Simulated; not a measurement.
Entries from a set of simulations; values are calculated unless marked as measured.

```
! title: EuAg: which magnetic order is lowest
! method: PBEsol with U = 6 eV on Eu f; plane-wave spin-polarised DFT, collinear, default PAW files, self-consistent single point (and 2 further levels or steps)
! program: unnamed code
! settings of one run: cutoff 420 eV, 4×8×6 k-mesh, Fermi-Dirac occupations, smearing width 0.05 eV, start orbitals atoms, PAW set soft 2
! cost: 6 runs, 23 min in all on 4 threads of Arm Neoverse V2, shared host (the runs of this entry)
! notes: In doubt: couplings from runs with rigid moments are approximate, which bears on exchange couplings and what follows from them. The run is spin-polarised, with a total moment of 29.10 μB a cell. The program’s warnings: filled band counts differ across k points and stability check not made. Functional: PBEsol with U = 6 eV on Eu f. The cell is a database entry; whether it is the phase that this substance takes at low temperature was not checked, so the results belong to this structure alone. The 4f shell is half filled, so it carries no orbital moment to first order. A coupling run on the lowest state with moments reads a negative rotation (-0.072 meV a cell at q = (0.17, 0.12, 0.00) of its cell, a point of a coarse mesh), so another order, collinear or not, may lie lower; [rest of the remark cut]
! lowest state found: ferromagnetic (initial ferro ++++)
! largest site moment in that state: 6.96 μB
! net moment a cell in that state: 29.1 μB
! next state: antiferromagnetic, 7.89 meV a magnetic atom higher
CELL_PARAMETERS angstrom
8.03700 0.00000 0.00000
0.00000 4.76400 0.00000
0.00000 0.00000 6.25800
ATOMIC_POSITIONS crystal
Eu 0.17900 0.25000 0.13500
Eu 0.32100 0.75000 0.63500
Eu 0.67900 0.25000 0.36500
Eu 0.82100 0.75000 0.86500
Ag 0.05600 0.25000 0.62000
Ag 0.44400 0.75000 0.12000
Ag 0.55600 0.25000 0.88000
Ag 0.94400 0.75000 0.38000
```

[Logs and program files are shortened in this print: banners, set-up blocks, solver, clock and traceback lines can be left out without a mark of their own.]

[Logs are printed without paths, hosts, clocks, repeated set-up lines and the standing remarks that a program may print on its own settings, such as how far it seeks lower states.]

[Hosts, paths, dates, database ids (printed as entryN), source tags and the programs' standing remarks are cut or masked in the printed files.]

[Where a cell is said to come from a database of computed structures, the database is the Materials Project.]
